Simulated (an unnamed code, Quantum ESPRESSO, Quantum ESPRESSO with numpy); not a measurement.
# BP: band edges in two programs, part 3 of 4

Aim: do two plane-wave programs agree on the gap, masses and deformation potentials of BP?

Quantum ESPRESSO 7.5 and the unnamed code; DFT LDA, scalar-relativistic, plane waves, GBRV ultrasoft pseudopotentials (the session's first sound run).

So far, gap (eV): step 4 (effective masses, Quantum ESPRESSO) 1.18. Also electron density-of-states mass at 300 K (m_e): step 5 (transport from the interpolated bands, Quantum ESPRESSO) 1.31.

### 6. Deformation potentials, Quantum ESPRESSO

Levels of different cells share no zero. Differences between bands need none; single edges are taken against the potential at the nuclei.

Numbers from this step:

| Quantity | Value |
| --- | --- |
| bulk modulus | 156.6 GPa |
| conduction volume potential | 3.45 eV, from the electrostatic potential at the nuclei |
| valence volume potential | 2.231 eV, from the electrostatic potential at the nuclei |
| C11 | 333.6 GPa |
| C12 | 67.7 GPa |
| C44 | 183 GPa |
| shear deformation potential b | -3.247 eV (Bir-Pikus, valence band at Γ) |
| shear deformation potential d | -4.677 eV (Bir-Pikus, valence band at Γ) |
| Ξu of the Δ valleys | 12.85 eV, Herring-Vogt Xi_u of that conduction valley |
| effective acoustic potentials | 8.78, 7.36 eV, electrons and holes, as the scattering model takes them: the volume part, with a shear part where a uniaxial potential or b and d were obtained; below cubic symmetry the r.m.s. over the strain directions that were run, each counted once |
| volume deformation potential of the gap | 1.218 eV, dE_gap/dlnV |
| pressure coefficient of the gap | -7.8 meV/GPa |

Central differences at +-0.01; hydro per unit volume strain; trig: xy = yz = xz; mean over a degenerate set; potential at the nuclei: smooth potential under a Gaussian of 0.2 Å, mean over atoms; neither reference gives absolute potentials. Deformation, by row:

| strain | band | point | kx (Å⁻¹) | ky (Å⁻¹) | kz (Å⁻¹) | dE/d(strain), from the electrostatic potential at the nuclei (eV) | the same from the deepest semicore band (eV) | lowest branch less the mean (eV) | highest branch less the mean (eV) |
| --- | --- | --- | --- | --- | --- | --- | --- | --- | --- |
| hydro | conduction | Γ-X 0.83 | 1.142 | 0 | 0 | 3.45 | - | - | - |
| hydro | valence | Γ | 0 | 0 | 0 | 2.231 | - | 0 | 0 |
| zz | conduction | Γ-X 0.83 | 1.142 | 0 | 0 | -0.834 | - | - | - |
| zz | conduction | Γ-X 0.83 | 0 | 0 | 1.142 | 12.02 | - | - | - |
| zz | valence | Γ | 0 | 0 | 0 | 2.231 | - | -6.494 | 3.247 |
| trig | conduction | Γ-X 0.83 | 1.142 | 0 | 0 | 0.214 | - | - | - |
| trig | valence | Γ | 0 | 0 | 0 | 0 | - | -16.2 | 8.1 |

One per cent more volume, by uniform scaling, moves the gap of 1.18 eV by +12 meV.

### 7. Zone-centre phonons and dielectric response, Quantum ESPRESSO

Polar scattering is set by the two dielectric constants and the longitudinal optical modes, which linear response at the zone centre gives.

This step: DFT LDA, scalar-relativistic, plane waves, GBRV ultrasoft pseudopotentials (Quantum ESPRESSO 7.5).

ph.in reads:

```
phonons
 &inputph
    prefix='x',
    outdir='./tmp',
    fildyn='g.dyn',
    tr2_ph=1.0d-16,
    epsil=.true.,
 /
0.000000000 0.000000000 0.000000000
```

scf.in reads:

```
 &control
    calculation='scf',
    prefix='x',
    outdir='./tmp',
    pseudo_dir='./pseudo',
    tprnfor=.true.,
    tstress=.true.,
 /
 &system
    ibrav=0,
    nat=2,
    ntyp=2,
    ecutwfc=40.0,
    ecutrho=240.0,
    occupations='fixed',
    nbnd=6,
 /
 &electrons
    conv_thr=1.0d-12,
    mixing_beta=0.7,
    electron_maxstep=100,
 /
ATOMIC_SPECIES
 B      10.8100  B.upf
 P      30.9738  P.upf
CELL_PARAMETERS angstrom
     0.000000000    2.269000000    2.269000000
     2.269000000    0.000000000    2.269000000
     2.269000000    2.269000000    0.000000000
ATOMIC_POSITIONS crystal
 B      0.000000000   0.000000000   0.000000000
 P      0.250000000   0.250000000   0.250000000
K_POINTS automatic
 10 10 10 0 0 0
```

Launch:

```console
> OMP_NUM_THREADS=1 mpirun -n 4 ph.x -nk 4 -in ph.in > ph.out
```

Output:

```text
[banner, memory and clock lines left out]
Program PHONON v.7.5

     ./tmp/x.save/

     IMPORTANT: XC functional enforced from input :
     Exchange-correlation= PZ
                           (   1   1   0   0   0   0   0)
     Any further DFT definition will be discarded
     Please, verify this is what you really want

     G-vector sticks info

     Reading collected, re-writing distributed wavefunctions in ./tmp/

     Number and degeneracy of irreps per q-point
       N         xq(1)         xq(2)         xq(3)   N irreps
       1   0.000000000   0.000000000   0.000000000       2
        3   3

     Calculation of q =    0.0000000   0.0000000   0.0000000

     phonons

     bravais-lattice index     =            0
     lattice parameter (alat)  =       6.0638  a.u.
     unit-cell volume          =     157.6631 (a.u.)^3
     number of atoms/cell      =            2
     number of atomic types    =            2
     kinetic-energy cut-off    =      40.0000  Ry
     charge density cut-off    =     240.0000  Ry
     convergence threshold     =      1.0E-16
     beta                      =       0.7000
     number of iterations used =            4
     Exchange-correlation= PZ
                           (   1   1   0   0   0   0   0)

     celldm(1)=    6.06385  celldm(2)=    0.00000  celldm(3)=    0.00000
     celldm(4)=    0.00000  celldm(5)=    0.00000  celldm(6)=    0.00000

     crystal axes: (cart. coord. in units of alat)
               a(1) = (  0.0000  0.7071  0.7071 )
               a(2) = (  0.7071  0.0000  0.7071 )
               a(3) = (  0.7071  0.7071  0.0000 )

     reciprocal axes: (cart. coord. in units 2 pi/alat)
               b(1) = ( -0.7071  0.7071  0.7071 )
               b(2) = (  0.7071 -0.7071  0.7071 )
               b(3) = (  0.7071  0.7071 -0.7071 )

     Atoms inside the unit cell:

     Cartesian axes

     site n.  atom      mass           positions (alat units)
        1  B      10.8100   tau(    1) = (    0.00000    0.00000    0.00000  )
        2  P      30.9738   tau(    2) = (    0.35355    0.35355    0.35355  )

     Computing dynamical matrix for
                    q = (   0.0000000   0.0000000   0.0000000 )

     25 Sym.Ops. (with q -> -q+G )

     G cutoff =  223.5364  (   9841 G-vectors)     FFT grid: ( 30, 30, 30)
     G cutoff =  149.0243  (   5329 G-vectors)  smooth grid: ( 25, 25, 25)
     number of k points=    47
                       cart. coord. in units 2pi/alat
        k(    1) = (   0.0000000   0.0000000   0.0000000), wk =   0.0020000
        k(    2) = (   0.0707107   0.0707107  -0.0707107), wk =   0.0160000
        k(    3) = (   0.1414214   0.1414214  -0.1414214), wk =   0.0160000
        k(    4) = (   0.2121320   0.2121320  -0.2121320), wk =   0.0160000
        k(    5) = (   0.2828427   0.2828427  -0.2828427), wk =   0.0160000
        k(    6) = (  -0.3535534  -0.3535534   0.3535534), wk =   0.0080000
        k(    7) = (   0.1414214  -0.0000000   0.0000000), wk =   0.0120000
        k(    8) = (   0.2121320   0.0707107  -0.0707107), wk =   0.0480000
        k(    9) = (   0.2828427   0.1414214  -0.1414214), wk =   0.0480000
        k(   10) = (   0.3535534   0.2121320  -0.2121320), wk =   0.0480000
        k(   11) = (  -0.2828427  -0.4242641   0.4242641), wk =   0.0480000
        k(   12) = (  -0.2121320  -0.3535534   0.3535534), wk =   0.0480000
        k(   13) = (  -0.1414214  -0.2828427   0.2828427), wk =   0.0480000
        k(   14) = (  -0.0707107  -0.2121320   0.2121320), wk =   0.0480000
        k(   15) = (   0.0000000  -0.1414214   0.1414214), wk =   0.0240000
        k(   16) = (   0.2828427  -0.0000000   0.0000000), wk =   0.0120000
[...]
k(   40) = (   0.0000000  -0.2828427   0.4242641), wk =   0.0480000
        k(   41) = (  -0.1414214  -0.5656854   0.7071068), wk =   0.0480000
        k(   42) = (  -0.0707107  -0.4949747   0.6363961), wk =   0.0960000
        k(   43) = (   0.0000000  -0.4242641   0.5656854), wk =   0.0480000
        k(   44) = (  -0.7071068   0.1414214   0.0000000), wk =   0.0240000
        k(   45) = (  -0.1414214  -0.4242641   0.7071068), wk =   0.0480000
        k(   46) = (  -0.0707107  -0.3535534   0.6363961), wk =   0.0480000
        k(   47) = (  -0.7071068   0.2828427   0.0000000), wk =   0.0240000

     PseudoPot. # 1 for B  read from file:
     ./pseudo/B.upf
     Pseudo is Ultrasoft + core correction, Zval =  3.0
     Using radial grid of  781 points,  4 beta functions with:
                l(1) =   0
                l(2) =   0
                l(3) =   1
                l(4) =   1
     Q(r) pseudized with  8 coefficients,  rinner =    1.100   1.100   1.100

     PseudoPot. # 2 for P  read from file:
     ./pseudo/P.upf
     Pseudo is Ultrasoft + core correction, Zval =  5.0
     Using radial grid of  903 points,  6 beta functions with:
                l(1) =   0
                l(2) =   0
                l(3) =   1
                l(4) =   1
                l(5) =   2
                l(6) =   2
     Q(r) pseudized with  8 coefficients,  rinner =    1.300   1.300   1.300
                                                       1.300   1.300

     Mode symmetry, T_d (-43m)  point group:

     Electric field:
     Dielectric constant
     Born effective charges as d Force / d E

     Atomic displacements:
     There are    2 irreducible representations

     Representation     1      3 modes -  To be done

     Representation     2      3 modes -  To be done

     Alpha used in Ewald sum =   2.5000

     Electric Fields Calculation

      thresh= 1.000E-02 alpha_mix =  0.700 |ddv_scf|^2 =  2.031E-07

      thresh= 4.506E-05 alpha_mix =  0.700 |ddv_scf|^2 =  3.479E-09

      thresh= 5.898E-06 alpha_mix =  0.700 |ddv_scf|^2 =  8.939E-11

      thresh= 9.454E-07 alpha_mix =  0.700 |ddv_scf|^2 =  2.854E-13

      thresh= 5.343E-08 alpha_mix =  0.700 |ddv_scf|^2 =  1.576E-14

      thresh= 1.255E-08 alpha_mix =  0.700 |ddv_scf|^2 =  4.969E-17

     End of electric fields calculation

          Dielectric constant in cartesian axis

          (       9.292300291       0.000000000       0.000000000 )
          (       0.000000000       9.292300291      -0.000000000 )
          (       0.000000000      -0.000000000       9.292300291 )

          Effective charges (d Force / dE) in cartesian axis without acoustic sum rule applied (asr)

           atom    1  B     Mean Z*:       -0.53813
      Ex  (       -0.53813       -0.00000       -0.00000 )
      Ey  (       -0.00000       -0.53813        0.00000 )
      Ez  (       -0.00000        0.00000       -0.53813 )
           atom    2  P     Mean Z*:        0.52280
      Ex  (        0.52280        0.00000        0.00000 )
      Ey  (        0.00000        0.52280       -0.00000 )
      Ez  (        0.00000        0.00000        0.52280 )

          Effective charges Sum: Mean:       -0.01534
             -0.01534       -0.00000       -0.00000
              0.00000       -0.01534        0.00000
             -0.00000        0.00000       -0.01534

          Effective charges (d Force / dE) in cartesian axis with asr applied:
           atom    1  B     Mean Z*:       -0.53046
      E*x (       -0.53046       -0.00000       -0.00000 )
      E*y (       -0.00000       -0.53046        0.00000 )
      E*z (       -0.00000        0.00000       -0.53046 )
           atom    2  P     Mean Z*:        0.53046
      E*x (        0.53046        0.00000        0.00000 )
      E*y (        0.00000        0.53046       -0.00000 )
      E*z (        0.00000       -0.00000        0.53046 )

     Representation #   1 modes #   1   2   3

     Self-consistent Calculation

      thresh= 1.000E-02 alpha_mix =  0.700 |ddv_scf|^2 =  6.905E-08

      thresh= 2.628E-05 alpha_mix =  0.700 |ddv_scf|^2 =  2.531E-09

      thresh= 5.031E-06 alpha_mix =  0.700 |ddv_scf|^2 =  1.595E-10

      thresh= 1.263E-06 alpha_mix =  0.700 |ddv_scf|^2 =  2.586E-13

      thresh= 5.085E-08 alpha_mix =  0.700 |ddv_scf|^2 =  1.058E-14

      thresh= 1.029E-08 alpha_mix =  0.700 |ddv_scf|^2 =  3.146E-17

     End of self-consistent calculation

     Convergence has been achieved

     Representation #   2 modes #   4   5   6

     Self-consistent Calculation

      thresh= 1.000E-02 alpha_mix =  0.700 |ddv_scf|^2 =  7.212E-08

      thresh= 2.685E-05 alpha_mix =  0.700 |ddv_scf|^2 =  1.204E-09

      thresh= 3.470E-06 alpha_mix =  0.700 |ddv_scf|^2 =  9.241E-11

      thresh= 9.613E-07 alpha_mix =  0.700 |ddv_scf|^2 =  1.425E-13

      thresh= 3.775E-08 alpha_mix =  0.700 |ddv_scf|^2 =  4.222E-15

      thresh= 6.498E-09 alpha_mix =  0.700 |ddv_scf|^2 =  1.863E-17

     End of self-consistent calculation

     Convergence has been achieved

     Number of q in the star =    1
     List of q in the star:
          1   0.000000000   0.000000000   0.000000000

          Dielectric constant in cartesian axis

          (       9.292300291       0.000000000       0.000000000 )
          (       0.000000000       9.292300291      -0.000000000 )
          (       0.000000000      -0.000000000       9.292300291 )

          Effective charges (d Force / dE) in cartesian axis without acoustic sum rule applied (asr)

           atom    1  B     Mean Z*:       -0.53813
      Ex  (       -0.53813       -0.00000       -0.00000 )
      Ey  (       -0.00000       -0.53813        0.00000 )
      Ez  (       -0.00000        0.00000       -0.53813 )
           atom    2  P     Mean Z*:        0.52280
      Ex  (        0.52280        0.00000        0.00000 )
      Ey  (        0.00000        0.52280       -0.00000 )
      Ez  (        0.00000        0.00000        0.52280 )

          Effective charges Sum: Mean:       -0.01534
             -0.01534       -0.00000       -0.00000
              0.00000       -0.01534        0.00000
             -0.00000        0.00000       -0.01534

          Effective charges (d Force / dE) in cartesian axis with asr applied:
           atom    1  B     Mean Z*:       -0.53046
      E*x (       -0.53046       -0.00000       -0.00000 )
      E*y (       -0.00000       -0.53046        0.00000 )
      E*z (       -0.00000        0.00000       -0.53046 )
           atom    2  P     Mean Z*:        0.53046
      E*x (        0.53046        0.00000        0.00000 )
      E*y (        0.00000        0.53046       -0.00000 )
      E*z (        0.00000       -0.00000        0.53046 )

     Diagonalizing the dynamical matrix

     q = (    0.000000000   0.000000000   0.000000000 )

 **************************************************************************
     freq (    1) =      -0.270862 [THz] =      -9.034970 [cm-1]
     freq (    2) =      -0.270862 [THz] =      -9.034970 [cm-1]
     freq (    3) =      -0.270862 [THz] =      -9.034970 [cm-1]
     freq (    4) =      23.866172 [THz] =     796.089806 [cm-1]
     freq (    5) =      23.866172 [THz] =     796.089806 [cm-1]
     freq (    6) =      23.866172 [THz] =     796.089806 [cm-1]
 **************************************************************************

     Mode symmetry, T_d (-43m)  point group:

     freq (   1-   3) =         -9.0  [cm-1]   --> T_2  G_15 P_4   I+R
     freq (   4-   6) =        796.1  [cm-1]   --> T_2  G_15 P_4   I+R
```

Numbers from this step:

```
Γ frequencies : -9.03, -9.03, -9.03, 796.1, 796.1, 796.1 cm⁻¹ (negative: imaginary), no sum rule, no LO-TO term
Γ symmetry    : T_2 G_15 P_4 I+R, T_2 G_15 P_4 I+R, T_2 G_15 P_4 I+R, T_2 G_15 P_4 I+R, T_2 G_15 P_4 I+R, T_2 G_15 P_4 I+R
```

ε∞:

```
9.29 0.00 0.00
0.00 9.29 0.00
0.00 0.00 9.29
```

Born charge (rows field, columns displacement), before the sum rule (e), principal values of the symmetric part by kind of site:

| atom | atoms with these values | low | middle | high | mean |
| --- | --- | --- | --- | --- | --- |
| B1 | 1 | -0.5381 | -0.5381 | -0.5381 | -0.5381 |
| P2 | 1 | 0.5228 | 0.5228 | 0.5228 | 0.5228 |

In full for P2:

```
0.5228 0.0000 0.0000
0.0000 0.5228 0.0000
0.0000 0.0000 0.5228
```

Normalised displacements of the dynamical-matrix file; no sum rule. Modes at Γ, with each element's share of the kinetic energy (negative means imaginary):

| mode | frequency (cm⁻¹) | symmetry | B % | P % |
| --- | --- | --- | --- | --- |
| 1 | -9.0 | T_2 G_15 P_4 I+R | 26 | 74 |
| 2 | -9.0 | T_2 G_15 P_4 I+R | 26 | 74 |
| 3 | -9.0 | T_2 G_15 P_4 I+R | 26 | 74 |
| 4 | 796.1 | T_2 G_15 P_4 I+R | 74 | 26 |
| 5 | 796.1 | T_2 G_15 P_4 I+R | 74 | 26 |
| 6 | 796.1 | T_2 G_15 P_4 I+R | 74 | 26 |

Displacements in mode 6 (796.1 cm⁻¹), the largest set to 1:
```
B1  -0.10 -1.00  1.00
P2   0.03  0.35 -0.35
```

The three lowest modes stand at up to 9 cm⁻¹ in size, where pure translations would give zero.

### 8. Modes, infrared intensities and the static constant, Quantum ESPRESSO

The dynamical matrix is diagonalised with the sum rule, and the modes' dipoles give the ionic part of the static constant.

dynmat.in reads:

```
 &input
    fildyn='g.dyn',
    asr='simple',
    fileig='dynmat.eig',
    lperm=.true.,
 /
```

Launch:

```console
> dynmat.x -in dynmat.in > dynmat.out
```

Output:

```text
[banner, memory and clock lines left out]
Program DYNMAT v.7.5

     Reading Dynamical Matrix from file g.dyn
     ...Force constants read
     ...epsilon and Z* read
     A direction for q was not specified:TO-LO splitting will be absent

     Polarizability (A^3 units)
     multiply by 0.265668 for Clausius-Mossotti correction
        15.416957    0.000000    0.000000
         0.000000   15.416957   -0.000000
         0.000000   -0.000000   15.416957

     IR activities are in (D/A)^2/amu units

# mode   [cm-1]    [THz]      IR
    1      0.00    0.0000    0.0000
    2      0.00    0.0000    0.0000
    3      0.00    0.0000    0.0000
    4    796.20   23.8694    0.8102
    5    796.20   23.8694    0.8102
    6    796.20   23.8694    0.8102

Electronic dielectric permittivity tensor (relative, adimensional)
         9.292300    0.000000    0.000000
         0.000000    9.292300   -0.000000
         0.000000   -0.000000    9.292300

 ... with zone-center polar mode contributions
         9.408967    0.000000    0.000000
         0.000000    9.408967    0.000000
         0.000000    0.000000    9.408967
```

Numbers from this step:

```yaml
frequencies: 0, 0, 0, 796.2, 796.2, 796.2 cm⁻¹
```

Unit eigenvectors of the mass-weighted matrix after the sum rule; no LO-TO term. The modes at Γ (shares of kinetic energy by element, %):

| mode | frequency (cm⁻¹) | symmetry | B % | P % |
| --- | --- | --- | --- | --- |
| 1 | 0.0 | T_2 G_15 P_4 I+R | 26 | 74 |
| 2 | 0.0 | T_2 G_15 P_4 I+R | 26 | 74 |
| 3 | 0.0 | T_2 G_15 P_4 I+R | 26 | 74 |
| 4 | 796.2 | T_2 G_15 P_4 I+R | 74 | 26 |
| 5 | 796.2 | T_2 G_15 P_4 I+R | 74 | 26 |
| 6 | 796.2 | T_2 G_15 P_4 I+R | 74 | 26 |

Each mode apart, no LO-TO term. Lines of the infrared spectrum (strongest = 100):

| position (cm⁻¹) | lines merged | label | IR intensity, relative |
| --- | --- | --- | --- |
| 796 | 3 | T_2 G_15 P_4 I+R | 100 |

ε₀ (ions relaxed, fixed cell):

```
9.41 0.00 0.00
0.00 9.41 0.00
0.00 0.00 9.41
```

The highest mode in this list at Γ, 796.2 cm⁻¹, is mostly motion of B (74 % of the kinetic energy). The strongest infrared line lies at 796 cm⁻¹ (T_2 G_15 P_4 I+R).

(Continued in part 4 of 4.)

[Launcher and loader lines and one remark on files are left out of these logs.]

[Logs are printed without paths, hosts, clocks, repeated set-up lines and the standing remarks that a program may print on its own settings, such as how far it seeks lower states.]

[Hosts, paths, dates, database ids (printed as entryN), source tags and the programs' standing remarks are cut or masked in the printed files.]
